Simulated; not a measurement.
The system is BaMn2P2, space group I4/mmm.

It takes space group I4/mmm (No. 139, tetragonal). The conventional cell has a = 4.037 Å, b = 4.037 Å, c = 13.061 Å, α = 90.00°, β = 90.00°, γ = 90.00°. Nearest to Ba lie 8 P at 3.41 Å. Nearest to Mn lie 4 P at 2.46 Å. Nearest to P lie 4 Mn at 2.46 Å and 4 Ba at 3.41 Å. Farther neighbours are not listed.

```
Ba Mn P
1.0
    -2.01850    2.01850    6.53050
     2.01850   -2.01850    6.53050
     2.01850    2.01850   -6.53050
Ba Mn P
1 2 2
Direct
  0.00000 0.00000 0.00000
  0.75000 0.25000 0.50000
  0.25000 0.75000 0.50000
  0.35700 0.35700 0.00000
  0.64300 0.64300 0.00000
```

Method: PBEsol; plane-wave spin-polarised DFT, collinear, default PAW files, self-consistent single point. Run with cutoff 420 eV, 16×16×16 k-mesh, Fermi-Dirac occupations, smearing width 0.05 eV, search for lower states off, initial order antiferro +-, supercell matrix ([1, 0, 0], [0, 1, 0], [0, 0, 1]), start orbitals atoms, starting moments 0 3.5 -3.5 0 0 μB. Functional: PBEsol. The cell is a database entry; whether it is the phase that this substance takes at low temperature was not checked, so the results belong to this structure alone. The program's own search for lower states was off in the run that this rests on.

**Question.** Give the site moment at this level of theory.

Opposed moments of equal size cancel, so the cell has no net moment. Symmetry leaves 3 kinds of site among the 5 atoms, and equivalent atoms carry values of equal size. Of the site moment by atom, the largest in size is 3.25 μB, on Mn2.

Site moment by atom:

```
atom  site moment (μB)
 Ba1              0.00
 Mn2              3.25
 Mn3             -3.25
  P4              0.00
  P5              0.00
```

Measured cost: 59 s on 8 threads of Intel Xeon at 2.70GHz, shared host (SCF, PBEsol, spin-polarised, BaMn2P2, 5 atoms, k-mesh 16×16×16, cutoff 420 eV).

[Logs and program files are shortened in this print: banners, set-up blocks, solver, clock and traceback lines can be left out without a mark of their own.]

[Logs are printed without paths, hosts, clocks, repeated set-up lines and the standing remarks that a program may print on its own settings, such as how far it seeks lower states.]

[Hosts, paths, dates, database ids (printed as entryN), source tags and the programs' standing remarks are cut or masked in the printed files.]

[Where a cell is said to come from a database of computed structures, the database is the Materials Project.]
